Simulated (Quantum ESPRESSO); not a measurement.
# Collinear magnetic orders of LiFeP with Quantum ESPRESSO, part 2 of 3

A self-consistent run ends on one state, which hangs on the start. Several orders of LiFeP are started in Quantum ESPRESSO and their energies compared.

Quantum ESPRESSO 7.5; PBE; plane waves with GBRV 1.5 PBE potentials, no spin-orbit coupling.

So far: Starting point; Run 1 (ferro ++).

### 3. Run 2 (antiferro +−)

pw.in reads:

```
&CONTROL
  calculation = 'scf'
  prefix = 'pwscf'
  outdir = './tmp'
  pseudo_dir = './pseudo'
  disk_io = 'nowf'
/
&SYSTEM
  ibrav = 0
  celldm(1) = 8
  nat = 6
  ntyp = 4
  ecutwfc = 40
  ecutrho = 280
  nbnd = 34
  occupations = 'smearing'
  smearing = 'fd'
  degauss = 0.00367493
  nspin = 2
  starting_magnetization(1) = 0
  starting_magnetization(2) = 0.175
  starting_magnetization(3) = -0.175
  starting_magnetization(4) = 0
/
&ELECTRONS
  conv_thr = 1.2d-08
  electron_maxstep = 150
  mixing_beta = 0.3
/
ATOMIC_SPECIES
Li      6.9400 li_pbe_v1.4.uspp.F.UPF
Fe1    55.8450 fe_pbe_v1.5.uspp.F.UPF
Fe2    55.8450 fe_pbe_v1.5.uspp.F.UPF
P      30.9738 p_pbe_v1.5.uspp.F.UPF
CELL_PARAMETERS alat
   0.8661855906792    0.0000000000000    0.0000000000000
   0.0000000000000    0.8661855906792    0.0000000000000
   0.0000000000000    0.0000000000000    1.3769733937646
ATOMIC_POSITIONS crystal
Li      0.0000000000    0.5000000000    0.6545373900
Li      0.5000000000    0.0000000000    0.3454626100
Fe1     0.0000000000    0.0000000000    0.0000000000
Fe2     0.5000000000    0.5000000000    0.0000000000
P       0.5000000000    0.0000000000    0.7957892200
P       0.0000000000    0.5000000000    0.2042107800
K_POINTS automatic
8 8 8 0 0 0
```

Started as:

```sh
OMP_NUM_THREADS=1 mpirun -n 4 pw.x -nk 4 -in pw.in > pw.out
```

The program printed:

```text
[banner, memory and clock lines left out]
Program PWSCF v.7.5 starts

     Message from routine setup:
     using ibrav=0 with symmetry is DISCOURAGED, use correct ibrav instead

     bravais-lattice index     =            0
     lattice parameter (alat)  =       8.0000  a.u.
     unit-cell volume          =     528.9534 (a.u.)^3
     number of atoms/cell      =            6
     number of atomic types    =            4
     number of electrons       =        48.00
     number of Kohn-Sham states=           34
     kinetic-energy cutoff     =      40.0000  Ry
     charge density cutoff     =     280.0000  Ry
     scf convergence threshold =      1.2E-08
     mixing beta               =       0.3000
     number of iterations used =            8  plain     mixing
     Exchange-correlation=  SLA  PW   PBX  PBC
                           (   1   4   3   4   0   0   0)

     celldm(1)=   8.000000  celldm(2)=   0.000000  celldm(3)=   0.000000
     celldm(4)=   0.000000  celldm(5)=   0.000000  celldm(6)=   0.000000

     crystal axes: (cart. coord. in units of alat)
               a(1) = (   0.866186   0.000000   0.000000 )
               a(2) = (   0.000000   0.866186   0.000000 )
               a(3) = (   0.000000   0.000000   1.376973 )

     reciprocal axes: (cart. coord. in units 2 pi/alat)
               b(1) = (  1.154487  0.000000  0.000000 )
               b(2) = (  0.000000  1.154487  0.000000 )
               b(3) = (  0.000000  0.000000  0.726230 )

     PseudoPot. # 1 for Li read from file:
     li_pbe_v1.4.uspp.F.UPF
     Pseudo is Ultrasoft, Zval =  3.0

     PseudoPot. # 2 for Fe read from file:
     fe_pbe_v1.5.uspp.F.UPF
     Pseudo is Ultrasoft + core correction, Zval = 16.0

     PseudoPot. # 3 for Fe read from file:
     fe_pbe_v1.5.uspp.F.UPF
     Pseudo is Ultrasoft + core correction, Zval = 16.0

     PseudoPot. # 4 for P  read from file:
     p_pbe_v1.5.uspp.F.UPF
     Pseudo is Ultrasoft + core correction, Zval =  5.0

     atomic species   valence    mass     pseudopotential
     Li                3.00     6.94000     Li( 1.00)
     Fe1              16.00    55.84500     Fe( 1.00)
     Fe2              16.00    55.84500     Fe( 1.00)
     P                 5.00    30.97380     P ( 1.00)

     Starting magnetic structure
     atomic species   magnetization
     Li              0.000
     Fe1             0.175
     Fe2            -0.175
     P               0.000

      8 Sym. Ops. (no inversion) found

   Cartesian axes

     site n.     atom                  positions (alat units)
         1        Li     tau(   1) = (   0.0000000   0.4330928   0.9012806  )
         2        Li     tau(   2) = (   0.4330928   0.0000000   0.4756928  )
         3        Fe1    tau(   3) = (   0.0000000   0.0000000   0.0000000  )
         4        Fe2    tau(   4) = (   0.4330928   0.4330928   0.0000000  )
         5        P      tau(   5) = (   0.4330928   0.0000000   1.0957806  )
         6        P      tau(   6) = (   0.0000000   0.4330928   0.2811928  )

     number of k points=    75  Fermi-Dirac smearing, width (Ry)=  0.0037
                       cart. coord. in units 2pi/alat
        k(    1) = (   0.0000000   0.0000000   0.0000000), wk =   0.0019531
        k(    2) = (   0.0000000   0.0000000   0.0907788), wk =   0.0039062
        k(    3) = (   0.0000000   0.0000000   0.1815576), wk =   0.0039062
        k(    4) = (   0.0000000   0.0000000   0.2723364), wk =   0.0039062
        k(    5) = (   0.0000000   0.0000000  -0.3631152), wk =   0.0019531
        [... 70 further k-points ...]

     Dense  grid:    42007 G-vectors     FFT dimensions: (  40,  40,  60)

     Smooth grid:    18085 G-vectors     FFT dimensions: (  27,  27,  45)

     Check: negative core charge=   -0.000026
     Generating pointlists ...
     new r_m :   0.2558 (alat units)  2.0463 (a.u.) for type    1
     new r_m :   0.2130 (alat units)  1.7040 (a.u.) for type    2
     new r_m :   0.2130 (alat units)  1.7040 (a.u.) for type    3
     new r_m :   0.2130 (alat units)  1.7040 (a.u.) for type    4

     Initial potential from superposition of free atoms

     starting charge      45.0982, renormalised to      48.0000
     Starting wfcs are   44 randomized atomic wfcs

     Self-consistent Calculation

     iteration #  1     ecut=    40.00 Ry     beta= 0.30
     Davidson diagonalization with overlap
     ethr =  1.00E-02,  avg # of iterations =  4.0

     total energy              =    -554.77351789 Ry
     estimated scf accuracy    <      16.89333835 Ry

     total magnetization       =    -0.02 Bohr mag/cell
     absolute magnetization    =     3.02 Bohr mag/cell

     iteration #  2     ecut=    40.00 Ry     beta= 0.30
     Davidson diagonalization with overlap
     ethr =  1.00E-02,  avg # of iterations =  3.4

     total energy              =    -558.77013207 Ry
     estimated scf accuracy    <      31.06265378 Ry

     total magnetization       =    -0.00 Bohr mag/cell
     absolute magnetization    =     0.43 Bohr mag/cell

     [... further iterations left out ...]

     iteration # 18     ecut=    40.00 Ry     beta= 0.30
     Davidson diagonalization with overlap
     ethr =  2.34E-10,  avg # of iterations =  2.0

     total energy              =    -560.96272764 Ry
     estimated scf accuracy    <       0.00000005 Ry

     total magnetization       =     0.00 Bohr mag/cell
     absolute magnetization    =     0.00 Bohr mag/cell

     iteration # 19     ecut=    40.00 Ry     beta= 0.30
     Davidson diagonalization with overlap
     ethr =  9.59E-11,  avg # of iterations =  1.4

     Magnetic moment per site  (integrated on atomic sphere of radius R)
     atom   1 (R=0.256)  charge=  2.4410  magn= -0.0000
     atom   2 (R=0.256)  charge=  2.4410  magn= -0.0000
     atom   3 (R=0.213)  charge= 13.9287  magn=  0.0001
     atom   4 (R=0.213)  charge= 13.9287  magn= -0.0001
     atom   5 (R=0.213)  charge=  2.4853  magn= -0.0000
     atom   6 (R=0.213)  charge=  2.4853  magn= -0.0000

     End of self-consistent calculation

     Number of k-points >= 100: set verbosity='high' to print the bands.

     the Fermi energy is     9.8628 ev

!    total energy              =    -560.96272766 Ry
     estimated scf accuracy    <          2.6E-09 Ry
     smearing contrib. (-TS)   =      -0.00187741 Ry
     internal energy E=F+TS    =    -560.96085026 Ry

     The total energy is F=E-TS. E is the sum of the following terms:
     one-electron contribution =    -516.90990558 Ry
     hartree contribution      =     273.67910080 Ry
     xc contribution           =     -77.48671844 Ry
     ewald contribution        =    -240.24332704 Ry

     total magnetization       =     0.00 Bohr mag/cell
     absolute magnetization    =     0.00 Bohr mag/cell

     convergence has been achieved in  19 iterations
```

Elapsed: 83 s, on 4 MPI ranks of Intel Xeon Platinum 8488C (Sapphire Rapids), shared host; peak memory 0.64 GiB.

Spin moment in the atom's sphere by atom:

| atom | spin moment in the atom's sphere (μB) |
| --- | --- |
| Li1 | 0.0000 |
| Li2 | 0.0000 |
| Fe3 | 0.0001 |
| Fe4 | -0.0001 |
| P5 | 0.0000 |
| P6 | 0.0000 |

Numbers from this step:

```
smearing term TS       : 0.02554 eV
magnetization          : 0 μB
absolute magnetization : 0 μB
final state            : non-magnetic
```

Valence density in the ac plane at fractional y = 0.000, with atoms of Li and Fe and P within 0.2 Å of it. It is the smooth field of the valence electrons, not physical close to the nuclei.

Ten steps, logarithmic in the rise over the least value, from '_' (0 e/Å³) to '@' (22 e/Å³), each cell a mean:
```
@@@@**--::::::::::::::==##@@
%%##==--::::::::::::::--++##
====--::----::::::----::--==
::::::::--::::--::::--::::::
......::::::--==::::::::....
____..::::::::::::::::....__
____....::::::::::::::..____
______....::::::::::..______
________............________
____________......__________
____________________________
____________....____________
__________..==++--__________
__________--##%%**::________
__________--##%%**::________
__________..==++--..________
....________......________..
........______________......
--::::..____________....::--
##**--::....______....::==**
@@%%**--............::--##@@
@@@@##--::..........::==%%@@
```
Columns run along a (3.7 Å), rows up along c (5.8 Å). Atoms in or near the plane, at fractional coordinates: Li at (0.50, 0.35), Fe at (0.00, 0.00), P at (0.50, 0.80).

### 4. Run 3, typed as antiferro q=(1/2,1/2,1/2) +−+−

This order needs a doubled cell of 12 atoms. The wavevector q is in fractions of the reciprocal vectors of the crystal's primitive cell, as the cells of these inputs are built from it; moments change sign between cells as cos(2π q·R).

pw.in reads:

```
&CONTROL
  calculation = 'scf'
  prefix = 'pwscf'
  outdir = './tmp'
  pseudo_dir = './pseudo'
  disk_io = 'nowf'
/
&SYSTEM
  ibrav = 0
  celldm(1) = 8
  nat = 12
  ntyp = 4
  ecutwfc = 40
  ecutrho = 280
  nbnd = 63
  occupations = 'smearing'
  smearing = 'fd'
  degauss = 0.00367493
  nspin = 2
  starting_magnetization(1) = 0
  starting_magnetization(2) = 0.175
  starting_magnetization(3) = -0.175
  starting_magnetization(4) = 0
/
&ELECTRONS
  conv_thr = 2.4d-08
  electron_maxstep = 150
  mixing_beta = 0.3
/
ATOMIC_SPECIES
Li      6.9400 li_pbe_v1.4.uspp.F.UPF
Fe1    55.8450 fe_pbe_v1.5.uspp.F.UPF
Fe2    55.8450 fe_pbe_v1.5.uspp.F.UPF
P      30.9738 p_pbe_v1.5.uspp.F.UPF
CELL_PARAMETERS alat
   1.7323711813585    0.0000000000000    0.0000000000000
   0.8661855906792    0.8661855906792    0.0000000000000
   0.8661855906792    0.0000000000000    1.3769733937646
ATOMIC_POSITIONS crystal
Li      0.4227313050    0.5000000000    0.6545373900
Li      0.9227313050    0.5000000000    0.6545373900
Li      0.0772686950    0.0000000000    0.3454626100
Li      0.5772686950    0.0000000000    0.3454626100
Fe1     0.0000000000    0.0000000000    0.0000000000
Fe2     0.5000000000    0.0000000000    0.0000000000
Fe1     0.0000000000    0.5000000000    0.0000000000
Fe2     0.5000000000    0.5000000000    0.0000000000
P       0.8521053900    0.0000000000    0.7957892200
P       0.3521053900    0.0000000000    0.7957892200
P       0.6478946100    0.5000000000    0.2042107800
P       0.1478946100    0.5000000000    0.2042107800
K_POINTS automatic
4 8 8 0 0 0
```

The program printed:

```text
     [... lines left out ...]
Program PWSCF v.7.5 starts
     [... lines left out ...]
     number of atoms/cell      =           12
     [... lines left out ...]
     number of electrons       =        96.00
     number of Kohn-Sham states=           63
     kinetic-energy cutoff     =      40.0000  Ry
     charge density cutoff     =     280.0000  Ry
     scf convergence threshold =      2.4E-08
     [... lines left out ...]
      8 Sym. Ops., with inversion, found ( 4 have fractional translation)
     [... lines left out ...]
     number of k points=    55  Fermi-Dirac smearing, width (Ry)=  0.0037
     [... lines left out ...]
     iteration # 29     ecut=    40.00 Ry     beta= 0.30
     [... lines left out ...]
     Magnetic moment per site  (integrated on atomic sphere of radius R)
     atom   1 (R=0.256)  charge=  2.4411  magn= -0.0000
     atom   2 (R=0.256)  charge=  2.4412  magn= -0.0000
     atom   3 (R=0.256)  charge=  2.4412  magn= -0.0000
     atom   4 (R=0.256)  charge=  2.4411  magn= -0.0000
     atom   5 (R=0.213)  charge= 13.9302  magn=  0.0147
     atom   6 (R=0.213)  charge= 13.9295  magn= -0.0140
     atom   7 (R=0.213)  charge= 13.9302  magn=  0.0147
     atom   8 (R=0.213)  charge= 13.9295  magn= -0.0140
     atom   9 (R=0.213)  charge=  2.4852  magn= -0.0000
     atom  10 (R=0.213)  charge=  2.4851  magn= -0.0000
     atom  11 (R=0.213)  charge=  2.4851  magn= -0.0000
     atom  12 (R=0.213)  charge=  2.4852  magn= -0.0000
     [... lines left out ...]
     the Fermi energy is     9.8629 ev
!    total energy              =   -1121.92545322 Ry
     estimated scf accuracy    <       0.00000001 Ry
     smearing contrib. (-TS)   =      -0.00375355 Ry
     [... lines left out ...]
     total magnetization       =     0.00 Bohr mag/cell
     absolute magnetization    =     0.07 Bohr mag/cell
     convergence has been achieved in  29 iterations
```

Elapsed: 9 min, on 4 MPI ranks; peak memory 1.3 GiB; 36 min of CPU time.

Spin moment in the atom's sphere by atom:

| atom | spin moment in the atom's sphere (μB) |
| --- | --- |
| Li1 | 0.0000 |
| Li2 | 0.0000 |
| Li3 | 0.0000 |
| Li4 | 0.0000 |
| Fe5 | 0.0147 |
| Fe6 | -0.0140 |
| Fe7 | 0.0147 |
| Fe8 | -0.0140 |
| P9 | 0.0000 |
| P10 | 0.0000 |
| P11 | 0.0000 |
| P12 | 0.0000 |

Numbers from this step:

```yaml
smearing_term_ts: 0.05107 eV
magnetization: 0 μB
absolute_magnetization: 0.068 μB
final_state: non-magnetic
```

### 5. Run 4 (antiferro q=(0,0,1/2) +−−+)

The cell is doubled to 12 atoms to hold this order.

pw.in reads:

```
&CONTROL
  calculation = 'scf'
  prefix = 'pwscf'
  outdir = './tmp'
  pseudo_dir = './pseudo'
  disk_io = 'nowf'
/
&SYSTEM
  ibrav = 0
  celldm(1) = 8
  nat = 12
  ntyp = 4
  ecutwfc = 40
  ecutrho = 280
  nbnd = 63
  occupations = 'smearing'
  smearing = 'fd'
  degauss = 0.00367493
  nspin = 2
  starting_magnetization(1) = 0
  starting_magnetization(2) = 0.175
  starting_magnetization(3) = -0.175
  starting_magnetization(4) = 0
/
&ELECTRONS
  conv_thr = 2.4d-08
  electron_maxstep = 150
  mixing_beta = 0.3
/
ATOMIC_SPECIES
Li      6.9400 li_pbe_v1.4.uspp.F.UPF
Fe1    55.8450 fe_pbe_v1.5.uspp.F.UPF
Fe2    55.8450 fe_pbe_v1.5.uspp.F.UPF
P      30.9738 p_pbe_v1.5.uspp.F.UPF
CELL_PARAMETERS alat
   0.8661855906792    0.0000000000000    0.0000000000000
   0.0000000000000    0.8661855906792    0.0000000000000
   0.0000000000000    0.0000000000000    2.7539467875292
ATOMIC_POSITIONS crystal
Li      0.0000000000    0.5000000000    0.3272686950
Li      0.0000000000    0.5000000000    0.8272686950
Li      0.5000000000    0.0000000000    0.1727313050
Li      0.5000000000    0.0000000000    0.6727313050
Fe1     0.0000000000    0.0000000000    0.0000000000
Fe2     0.0000000000    0.0000000000    0.5000000000
Fe2     0.5000000000    0.5000000000    0.0000000000
Fe1     0.5000000000    0.5000000000    0.5000000000
P       0.5000000000    0.0000000000    0.3978946100
P       0.5000000000    0.0000000000    0.8978946100
P       0.0000000000    0.5000000000    0.1021053900
P       0.0000000000    0.5000000000    0.6021053900
K_POINTS automatic
8 8 4 0 0 0
```

The program printed:

```text
     [... lines left out ...]
Program PWSCF v.7.5 starts
     [... lines left out ...]
     number of atoms/cell      =           12
     [... lines left out ...]
     number of electrons       =        96.00
     number of Kohn-Sham states=           63
     kinetic-energy cutoff     =      40.0000  Ry
     charge density cutoff     =     280.0000  Ry
     scf convergence threshold =      2.4E-08
     [... lines left out ...]
     16 Sym. Ops., with inversion, found ( 8 have fractional translation)
     [... lines left out ...]
     number of k points=    45  Fermi-Dirac smearing, width (Ry)=  0.0037
     [... lines left out ...]
     iteration # 19     ecut=    40.00 Ry     beta= 0.30
     [... lines left out ...]
     Magnetic moment per site  (integrated on atomic sphere of radius R)
     atom   1 (R=0.256)  charge=  2.4410  magn= -0.0000
     atom   2 (R=0.256)  charge=  2.4410  magn= -0.0000
     atom   3 (R=0.256)  charge=  2.4410  magn= -0.0000
     atom   4 (R=0.256)  charge=  2.4410  magn= -0.0000
     atom   5 (R=0.213)  charge= 13.9287  magn=  0.0004
     atom   6 (R=0.213)  charge= 13.9287  magn=  0.0001
     atom   7 (R=0.213)  charge= 13.9287  magn=  0.0001
     atom   8 (R=0.213)  charge= 13.9287  magn=  0.0004
     atom   9 (R=0.213)  charge=  2.4853  magn= -0.0000
     atom  10 (R=0.213)  charge=  2.4853  magn= -0.0000
     atom  11 (R=0.213)  charge=  2.4853  magn= -0.0000
     atom  12 (R=0.213)  charge=  2.4853  magn= -0.0000
     [... lines left out ...]
     the Fermi energy is     9.8628 ev
!    total energy              =   -1121.92545533 Ry
     estimated scf accuracy    <          8.8E-09 Ry
     smearing contrib. (-TS)   =      -0.00375475 Ry
     [... lines left out ...]
     total magnetization       =     0.00 Bohr mag/cell
     absolute magnetization    =     0.00 Bohr mag/cell
     convergence has been achieved in  19 iterations
```

It took 4 min on 4 MPI ranks; peak memory 1.2 GiB.

This step gave:

```
smearing term TS       : 0.05109 eV
magnetization          : 0 μB
absolute magnetization : 0 μB
final state            : non-magnetic
largest moment         : 0 μB
```

### 6. Run 5 (antiferro q=(0,0,1/2) +−+−)

The cell is doubled to 12 atoms to hold this order.

pw.in: that of step 5 with these lines changed.

```diff
@@ -45,4 +45,4 @@
 Fe2     0.0000000000    0.0000000000    0.5000000000
-Fe2     0.5000000000    0.5000000000    0.0000000000
-Fe1     0.5000000000    0.5000000000    0.5000000000
+Fe1     0.5000000000    0.5000000000    0.0000000000
+Fe2     0.5000000000    0.5000000000    0.5000000000
 P       0.5000000000    0.0000000000    0.3978946100
```

The program printed:

```text
     [... lines left out ...]
Program PWSCF v.7.5 starts
     [... lines left out ...]
     number of atoms/cell      =           12
     [... lines left out ...]
     number of electrons       =        96.00
     number of Kohn-Sham states=           63
     kinetic-energy cutoff     =      40.0000  Ry
     charge density cutoff     =     280.0000  Ry
     scf convergence threshold =      2.4E-08
     [... lines left out ...]
     16 Sym. Ops., with inversion, found ( 8 have fractional translation)
     [... lines left out ...]
     number of k points=    45  Fermi-Dirac smearing, width (Ry)=  0.0037
     [... lines left out ...]
     iteration # 22     ecut=    40.00 Ry     beta= 0.30
     [... lines left out ...]
     Magnetic moment per site  (integrated on atomic sphere of radius R)
     atom   1 (R=0.256)  charge=  2.4410  magn=  0.0000
     atom   2 (R=0.256)  charge=  2.4410  magn=  0.0000
     atom   3 (R=0.256)  charge=  2.4410  magn=  0.0000
     atom   4 (R=0.256)  charge=  2.4410  magn=  0.0000
     atom   5 (R=0.213)  charge= 13.9287  magn= -0.0014
     atom   6 (R=0.213)  charge= 13.9287  magn= -0.0022
     atom   7 (R=0.213)  charge= 13.9287  magn= -0.0014
     atom   8 (R=0.213)  charge= 13.9287  magn= -0.0022
     atom   9 (R=0.213)  charge=  2.4854  magn=  0.0002
     atom  10 (R=0.213)  charge=  2.4854  magn=  0.0001
     atom  11 (R=0.213)  charge=  2.4854  magn=  0.0001
     atom  12 (R=0.213)  charge=  2.4854  magn=  0.0002
     [... lines left out ...]
     the Fermi energy is     9.8629 ev
!    total energy              =   -1121.92545528 Ry
     estimated scf accuracy    <       0.00000002 Ry
     smearing contrib. (-TS)   =      -0.00375491 Ry
     [... lines left out ...]
     total magnetization       =    -0.01 Bohr mag/cell
     absolute magnetization    =     0.01 Bohr mag/cell
     convergence has been achieved in  22 iterations
```

Wall time 4.4 min (4 MPI ranks); peak memory 1.2 GiB; 18 min of CPU time.

Read from the output:

```
smearing term TS       : 0.05109 eV
magnetization          : -0.006 μB
absolute magnetization : 0.009 μB
final state            : non-magnetic
largest moment         : 0 μB
```

(Continued in part 3 of 3.)

[Logs and program files are shortened in this print: banners, set-up blocks, solver, clock and traceback lines can be left out without a mark of their own.]

[Logs are printed without paths, hosts, clocks, repeated set-up lines and the standing remarks that a program may print on its own settings, such as how far it seeks lower states.]

[Hosts, paths, dates, database ids (printed as entryN), source tags and the programs' standing remarks are cut or masked in the printed files.]

[Where a cell is said to come from a database of computed structures, the database is the Materials Project.]
